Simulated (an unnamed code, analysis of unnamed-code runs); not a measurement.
**V_O under the (001) surface of Sr2SnO4: energy against depth**

Question: does neutral V_O prefer the (001) surface of Sr2SnO4 or the inside, and by how much? The same defect is put at one site in each of several layers from the top towards the middle of one slab. Model: a cell of 56 host atoms with 1 O taken out.

Main program and level: unnamed code; plane-wave PAW DFT, PBEsol and LDA; a slab with vacuum, neutral defects.

Most raw output is cut from this account.

### 1. Starting point

The cell holds 55 atoms: 16 Sr, 8 Sn and 31 O. Cell: a = 8.128 Å, b = 8.128 Å, c = 23.000 Å, α = 90.0°, β = 90.0°, γ = 90.0°. It derives from Sr2SnO4 (space group I4/mmm), repeated 2×2×1. Vacuum lies along c. Nearest the centre at fractional (0.461, 0.475, 0.726): Sn5 at 2.04 Å, Sr1 at 2.46 Å, Sr14 at 2.55 Å, O9 at 2.88 Å, O22 at 2.88 Å, O8 at 2.96 Å, O37 at 2.97 Å, Sr28 at 3.23 Å.

Structure file:

```xyz
55
Lattice="8.1284 0.0000 0.0000 0.0000 8.1284 0.0000 0.0000 0.0000 23.0000" Properties=species:S:1:pos:R:3
Sr    2.2831    1.8997   16.5206
Sr    4.1435    4.3579    6.4839
Sr    4.0006    3.9413   10.2345
Sr    1.8629    2.0338   12.7685
Sn    4.0686    4.0104   14.6759
Sn    2.0380    2.0883    8.3314
O     1.6949    2.2116    6.3178
O     3.7000    1.9765   14.4024
O     2.0372    4.3909   14.4362
O     4.2885    4.1809   12.6281
O     2.3123    1.9678   10.3837
O     1.6476    4.1109    8.5719
O     4.0607    2.4598    8.0685
Sr    2.1174    5.8109   16.5182
Sr    4.2949    8.2537    6.4873
Sr    3.8849    8.1024   10.2313
Sr    1.9545    6.2178   12.7762
Sn    4.0773    8.0668   14.6754
Sn    2.0303    6.1435    8.3273
O     2.1773    5.8222    6.3152
O     4.1990    8.4123   16.6876
O     4.4459    6.0438   14.9417
O     2.0356    7.6978   14.8934
O     3.9600    7.7949   12.6272
O     1.8627    6.3601   10.3712
O     2.4046    8.1756    8.1074
O     4.0646    5.7770    8.5999
Sr    6.1796    1.7466   16.5181
Sr    8.3590    4.1886    6.4874
Sr    7.9493    4.0391   10.2312
Sr    6.0202    2.1538   12.7762
Sn    8.1421    4.0029   14.6756
Sn    6.0949    2.0794    8.3272
O     6.2424    1.7583    6.3151
O     8.2646    4.3488   16.6876
O     8.5101    1.9798   14.9410
O     6.1005    3.6338   14.8936
O     8.0253    3.7316   12.6271
O     5.9282    2.2960   10.3712
O     6.4687    4.1117    8.1075
O     8.1292    1.7129    8.5994
Sr    6.3478    5.9636   16.5208
Sr    8.2084    8.4219    6.4839
Sr    8.0639    8.0059   10.2344
Sr    5.9269    6.0982   12.7685
Sn    8.1322    8.0749   14.6760
Sn    6.1017    6.1526    8.3313
O     5.7580    6.2761    6.3179
O     7.8131    7.9262   16.6893
O     7.7642    6.0409   14.4023
O     6.1007    8.4550   14.4360
O     8.3516    8.2456   12.6280
O     6.3759    6.0324   10.3838
O     5.7117    8.1753    8.5720
O     8.1245    6.5241    8.0686
```

The cell's shortest repeat is 8.1 Å.

### 2. The clean slab

The slab is cut stoichiometric, symmetric and without a dipole, at the in-plane lattice of the database's bulk structure, and all its atoms relax. Miller indices refer to pymatgen's conventional standard cell, whose axes can be ordered otherwise than in the space-group symbol.

Contents of slab/input.yaml:

```yaml
crystal:
  lattice:
    - [4.064182, 0.0, 0.0]
    - [0.0, 4.064182, 0.0]
    - [0.0, 0.0, 23.0]
  atoms:
    - { symbol: Sr, position: [0.5, 0.5, 0.717678] }
    - { symbol: Sr, position: [1.0, 1.0, 0.282322] }
    - { symbol: Sr, position: [1.0, 1.0, 0.4429595] }
    - { symbol: Sr, position: [0.5, 0.5, 0.5570405] }
    - { symbol: Sn, position: [1.0, 1.0, 0.6373593] }
    - { symbol: Sn, position: [0.5, 0.5, 0.3626407] }
    - { symbol: O, position: [0.5, 0.5, 0.2728862] }
    - { symbol: O, position: [1.0, 1.0, 0.7271138] }
    - { symbol: O, position: [1.0, 0.5, 0.6373593] }
    - { symbol: O, position: [0.5, 1.0, 0.6373593] }
    - { symbol: O, position: [1.0, 1.0, 0.5476048] }
    - { symbol: O, position: [0.5, 0.5, 0.4523952] }
    - { symbol: O, position: [0.5, 1.0, 0.3626407] }
    - { symbol: O, position: [1.0, 0.5, 0.3626407] }
basis:
  ecutwfc: 420
  xc_grid: 2
hamiltonian:
  xc: pbesol
  pseudopotentials: { kind: paw, paw: { folder: soft_1 }, xc_functional: pbe }
kpoints:
  mp_grid: { grid: [4, 4, 1] }
scf:
  occupations: { method: fermi_dirac, width: 0.01 }
  max_iter: 80
relax:
  f_tol: 0.01
  max_steps: 100
  random_displacement: { amplitude: 0.03, seed: 8008 }
output:
  forces: true
  eigenvalues: true
```

On the command line:

```bash
dft run input.yaml --threads 32 --pin off --max-ram 84787MiB --backend cuda --events-out ev --progress --plain --runs-dir out --max-vram 78GiB
```

Run time: 8.1 s. Hardware: 1 × NVIDIA GB200 with 32 threads of Arm Neoverse V2, shared host; peak memory 1.1 GiB; 41 s of CPU time.

Relaxation path:

| step | energy less that of the first step (eV) | largest force component (eV/Å) |
| --- | --- | --- |
| 1 | 0.0000 | 1.0322 |
| 2 | 0.0020 | 1.0985 |
| 3 | -0.0948 | 0.2064 |
| 4 | -0.0928 | 0.2047 |
| 5 | -0.0979 | 0.0170 |
| 6 | -0.0985 | 0.0085 |
| 7 | -0.0991 | 0.0438 |
| 8 | -0.0996 | 0.0026 |
| 9 | -0.0996 | 0.0026 |

Relaxation steps 2, 4 were tried and not accepted.

The atoms that moved most (Å, from the sites as typed, ahead of the random displacement, the mean shift of all atoms taken out):

```
atom      dx      dy      dz  length
 Sr1  -0.125  -0.004  -0.080   0.148
 Sr2   0.004   0.122   0.080   0.146
  O8   0.104  -0.003  -0.043   0.112
  O7   0.003  -0.102   0.043   0.111
 O10   0.003  -0.003  -0.036   0.036
 O13   0.003  -0.003   0.036   0.036
 O14   0.003   0.007   0.027   0.028
  O9  -0.007  -0.003  -0.027   0.028
```

The relaxed structure:

```
Sr Sn O
1.0
     4.06418    0.00000    0.00000
     0.00000    4.06418    0.00000
     0.00000    0.00000   23.00000
Sr Sn O
4 2 8
Direct
  0.46978 0.49828 0.71430
  0.00144 0.02944 0.28593
  0.00104 0.99980 0.44391
  0.49998 0.49876 0.55631
  0.99892 0.99852 0.63675
  0.50127 0.50084 0.36347
  0.50119 0.47426 0.27486
  0.02600 0.99867 0.72536
  0.99871 0.49852 0.63630
  0.50113 0.99861 0.63591
  0.00270 0.99833 0.54684
  0.50148 0.49714 0.45338
  0.50119 0.99869 0.36430
  0.00128 0.50109 0.36393
```

With the common shift taken out, atoms move by up to 0.15 Å from the bulk-cut sites, and by up to 0.08 Å along the normal.

On a dense mesh the slab's energy differs by under 1 meV an atom, so the sampling is kept; the layers are compared at one sampling, where most of this error should cancel, which was not tested.

### 3. Does the supercell reconstruct?

The clean supercell is relaxed from displaced atoms, since a reconstruction that only the larger cell allows would otherwise be counted to the defect.

Contents of pristine.relax/input.yaml:

```yaml
crystal:
  lattice:
    - [8.128364, 0.0, 0.0]
    - [0.0, 8.128364, 0.0]
    - [0.0, 0.0, 23.0]
  atoms:
    - { symbol: Sr, position: [0.23488976, 0.24913955, 0.71430058] }
    - { symbol: Sr, position: [0.50071797, 0.51472184, 0.28593092] }
    - { symbol: Sr, position: [0.50052053, 0.49989823, 0.44391397] }
    - { symbol: Sr, position: [0.24998994, 0.24937899, 0.55630944] }
[... 46 atom lines left out ...]
    - { symbol: O, position: [0.99935732, 0.74926106, 0.63629646] }
    - { symbol: O, position: [0.75056537, 0.99930347, 0.6359072] }
    - { symbol: O, position: [1.00134986, 0.99916289, 0.54683663] }
    - { symbol: O, position: [0.75074125, 0.74856878, 0.45338498] }
    - { symbol: O, position: [0.75059335, 0.99934443, 0.36430248] }
    - { symbol: O, position: [1.00063786, 0.75054535, 0.36393253] }
basis:
  ecutwfc: 420
  xc_grid: 2
hamiltonian:
  xc: pbesol
  pseudopotentials: { kind: paw, paw: { folder: soft_1 }, xc_functional: pbe }
kpoints:
  mp_grid: { grid: [2, 2, 1] }
scf:
  occupations: { method: fermi_dirac, width: 0.01 }
  max_iter: 100
output:
  forces: true
relax:
  f_tol: 0.015
  max_steps: 80
  random_displacement: { amplitude: 0.05, seed: 8017 }
```

The job ended after 13 s (1 × NVIDIA GB200 with 32 threads; peak memory 1.4 GiB).

Atoms end at most 0.52 Å from the small cell's positions: the larger cell lets the slab distort, and the defects are built on the new structure.

### 4. The defect, layer by layer

Each layer's defect is relaxed from random displacements, at more than one total moment, because the electrons or holes left behind may pair or not. Layer 1 is shown in full.

Contents of layer1_M0.relax/input.yaml:

```yaml
crystal:
  lattice:
    - [8.128364, 0.0, 0.0]
    - [0.0, 8.128364, 0.0]
    - [0.0, 0.0, 23.0]
  atoms:
    - { symbol: Sr, position: [0.28087581, 0.23370651, 0.71828866] }
    - { symbol: Sr, position: [0.50975383, 0.5361337, 0.28190961] }
    - { symbol: Sr, position: [0.49217442, 0.48487831, 0.44497717] }
    - { symbol: Sr, position: [0.22918502, 0.25020886, 0.55515155] }
    - { symbol: Sn, position: [0.50054738, 0.49338461, 0.63808331] }
    - { symbol: Sn, position: [0.25072621, 0.25691328, 0.36223529] }
    - { symbol: O, position: [0.20851697, 0.27208933, 0.27468715] }
    - { symbol: O, position: [0.45519907, 0.24316134, 0.62619304] }
[... 43 atom lines left out ...]
    - { symbol: O, position: [1.02746275, 1.0144261, 0.5490433] }
    - { symbol: O, position: [0.78439777, 0.74213885, 0.45146878] }
    - { symbol: O, position: [0.70268802, 1.00577971, 0.37269646] }
    - { symbol: O, position: [0.99952425, 0.80262856, 0.35080763] }
basis:
  ecutwfc: 420
  xc_grid: 2
hamiltonian:
  xc: pbesol
  pseudopotentials: { kind: paw, paw: { folder: soft_1 }, xc_functional: pbe }
kpoints:
  mp_grid: { grid: [2, 2, 1] }
scf:
  occupations: { method: fermi_dirac, width: 0.01 }
  max_iter: 100
output:
  forces: true
relax:
  f_tol: 0.03
  max_steps: 90
  random_displacement: { amplitude: 0.05, seed: 8009 }
```

The job ended after 8.4 s (1 × NVIDIA GB200 with 32 threads; peak memory 1.4 GiB; 33 s of CPU time).

The steps of the relaxation:

```csv
step,energy less that of the first step (eV),largest force component (eV/Å)
1,0.0000,2.2566
2,-0.6858,1.2268
3,-1.1110,0.3159
4,-1.0739,0.6019
5,-1.1663,0.1102
6,-1.1801,0.0344
7,-1.1750,0.0924
8,-1.1831,0.0249
```

Relaxation steps 4, 7 were tried and not accepted.

The atoms that moved most (Å, from the sites as typed, ahead of the random displacement, the mean shift of all atoms taken out):

```
atom      dx      dy      dz  length
Sr14  -0.326   0.157  -0.042   0.364
 Sr1  -0.074  -0.283  -0.045   0.296
 O49   0.258   0.015  -0.015   0.259
 Sn5  -0.070  -0.028   0.219   0.232
 O10  -0.162  -0.016   0.101   0.192
Sr28   0.162   0.053  -0.015   0.171
Sr42  -0.011   0.166  -0.006   0.166
Sr45  -0.018  -0.163   0.018   0.165
```

The atoms nearest to the centre after the run:

```
atom  distance (Å)
 Sn5         1.823
 Sr1         2.735
Sr14         2.889
  O9         2.898
 O22         2.909
 O37         3.021
  O8         3.044
Sr28         3.313
```

All relaxations:

| layer | depth (Å) | moment (μB) | outcome | structures computed | largest displacement from the input (Å) | time |
| --- | --- | --- | --- | --- | --- | --- |
| 1 | 0.00 | 0 | converged | 8 | 0.36 | 8.4 s |
| 1 | 0.00 | 2 | converged | 6 | 0.29 | 9.9 s |
| 2 | 1.75 | 0 | converged | 13 | 0.28 | 11 s |
| 2 | 1.75 | 2 | converged | 10 | 0.40 | 16 s |
| 3 | 4.06 | 0 | converged | 7 | 0.29 | 7.3 s |
| 3 | 4.06 | 2 | converged | 6 | 0.31 | 11 s |

The relaxation ends 22 meV an atom lower than the displaced start, with a largest force component of 0.025 eV/Å.

### 5. Energies and states

Single points on the relaxed structures give the energies, all at one sampling, and show where the defect's states lie.

Contents of layer1_M0.point.pbesol/input.yaml:

```yaml
crystal:
  lattice:
    - [8.128364, 0.0, 0.0]
    - [0.0, 8.128364, 0.0]
    - [0.0, 0.0, 23.0]
  atoms:
    - { symbol: Sr, position: [0.2710315, 0.19885752, 0.71597331] }
    - { symbol: Sr, position: [0.51125656, 0.53547479, 0.2812197] }
[... 2 atom lines left out ...]
    - { symbol: Sn, position: [0.49127069, 0.48994561, 0.64727148] }
[... 3 atom lines left out ...]
    - { symbol: O, position: [0.23832672, 0.54991891, 0.63097684] }
[... 4 atom lines left out ...]
    - { symbol: Sr, position: [0.2196835, 0.73414073, 0.715984] }
[... 7 atom lines left out ...]
    - { symbol: O, position: [0.55140309, 0.74844769, 0.65046941] }
[... 14 atom lines left out ...]
    - { symbol: O, position: [0.7507254, 0.44379603, 0.64390442] }
[... 17 atom lines left out ...]
    - { symbol: O, position: [0.99963283, 0.80064276, 0.35106988] }
basis:
  ecutwfc: 420
  xc_grid: 2
hamiltonian:
  xc: pbesol
  pseudopotentials: { kind: paw, paw: { folder: soft_1 }, xc_functional: pbe }
kpoints:
  mp_grid: { grid: [2, 2, 1] }
scf:
  occupations: { method: fermi_dirac, width: 0.01 }
  max_iter: 100
output:
  forces: true
  eigenvalues: true
  eigenstates: { localisation: true }
  populations: true
  write_density: true
  write_potential: true
  volumetric_format: npy
checkpoint:
  write: "../layer1_M0.point.pbesol.run"
  compress: false
  write_wavefunctions: false
  write_every: 100000
```

Run time: 3.9 s. Hardware: 1 × NVIDIA GB200 with 32 threads; peak memory 2.1 GiB; 24 s of CPU time.

States next to the filling edge at the first k-point, on the run's own zero (eigenstates.tsv). The participation number counts the atoms that a state is spread over, of 55; bands count from 0.

```
spin  band  energy (eV)  occupation  participation  largest share on  share
both   223        2.565        2.00           10.3               O35   0.23
both   224        2.618        2.00            6.8               O21   0.31
both   225        2.624        2.00           12.8               O20   0.13
both   226        2.649        2.00           13.6               O48   0.17
both   227        2.689        2.00            9.3                O7   0.21
both   228        3.928        2.00            9.2               Sn5   0.27
both   229        5.509        0.00           21.3               O20   0.08
both   230        5.700        0.00            9.9              Sr14   0.15
both   231        6.268        0.00           29.4               Sn5   0.06
both   232        6.589        0.00           27.1               O20   0.07
both   233        7.139        0.00            7.2               Sr1   0.22
```

Under PBEsol, periodic cell with vacuum at the first k-point of a 2×2×1 Γ-centred mesh, the highest filled state is spread over 9 of 55 atoms, and the lowest empty one, 1.58 eV above it, is spread over 21 of 55 atoms.

Against the clean slab and O (O2 molecule):

| layer | depth (Å) | total moment (μB) | formation energy (eV) | against the deepest layer (eV) |
| --- | --- | --- | --- | --- |
| 1 | 0.00 | 0 | 4.06 | -0.49 |
| 1 | 0.00 | 2 | 5.30 | 0.74 |
| 2 | 1.75 | 0 | 4.43 | -0.12 |
| 2 | 1.75 | 2 | 5.70 | 1.15 |
| 3 | 4.06 | 0 | 4.55 | 0.00 |
| 3 | 4.06 | 2 | 5.97 | 1.41 |

### 6. The same structures under LDA

LDA on the same structures tests whether the order of the layers belongs to the functional.

layer1_M0.point.lda/input.yaml, as its differences from layer1_M0.point.pbesol/input.yaml of step 5:

```diff
@@ -24,3 +24,3 @@
 hamiltonian:
-  xc: pbesol
+  xc: lda
   pseudopotentials: { kind: paw, paw: { folder: soft_1 }, xc_functional: pbe }
@@ -30,3 +30,3 @@
   occupations: { method: fermi_dirac, width: 0.01 }
-  max_iter: 100
+  max_iter: 80
 output:
@@ -36,7 +36,4 @@
   populations: true
-  write_density: true
-  write_potential: true
-  volumetric_format: npy
 checkpoint:
-  write: "../layer1_M0.point.pbesol.run"
+  write: "../layer1_M0.point.lda.run"
   compress: false
```

It took 2.8 s on 1 × NVIDIA GB200 with 32 threads; peak memory 2.1 GiB.

Against the clean slab and O (O2 molecule):

```
layer  depth (Å)  total moment (μB)  formation energy (eV)  against the deepest layer (eV)
    1       0.00                  0                   4.29                           -0.55
    1       0.00                  2                   5.68                            0.84
    2       1.75                  0                   4.92                            0.08
    2       1.75                  2                   6.24                            1.40
    3       4.06                  0                   4.84                            0.00
    3       4.06                  2                   6.41                            1.57
```

The highest layer obtained now stands −0.55 eV from the deepest, against −0.49 eV before.

### 7. Results

- highest less deepest of the layers obtained (PBEsol): -0.49 eV
- layer of the lowest energy (PBEsol): 1
- highest less deepest of the layers obtained (LDA): -0.55 eV
- layer of the lowest energy (LDA): 1

In words: Under PBEsol V_O is 0.49 eV lower in layer 1 than in layer 3, 4.1 Å down, so it segregates to the surface. At 600 K the Boltzmann factor between the best layer and the deepest is about 10^4 a site, entropy of vibration left out. The two deepest layers differ by 0.12 eV, so it has not levelled off: the slab is too thin, or the sites are unlike. The functionals give the same layer as lowest. The clean slab's gap at this sampling is 2.70 eV. Limits: neutral states alone; one site a layer, which need not be the same crystallographic site in every layer, at most four layers; one defect on one side of the slab, 8.1 Å from its images and with no dipole correction; the deepest layer of so thin a slab is not yet bulk, and the thickness was not varied; the in-plane lattice is the database's, not relaxed here; no adsorbates, no temperature.

[Logs are printed without paths, hosts, clocks, repeated set-up lines and the standing remarks that a program may print on its own settings, such as how far it seeks lower states.]

[Hosts, paths, dates, database ids (printed as entryN), source tags and the programs' standing remarks are cut or masked in the printed files.]

[Maps of the electrostatic potential energy from the unnamed code leave out the sawtooth potential of an applied field or a dipole correction, so their vacuum need not be flat.]
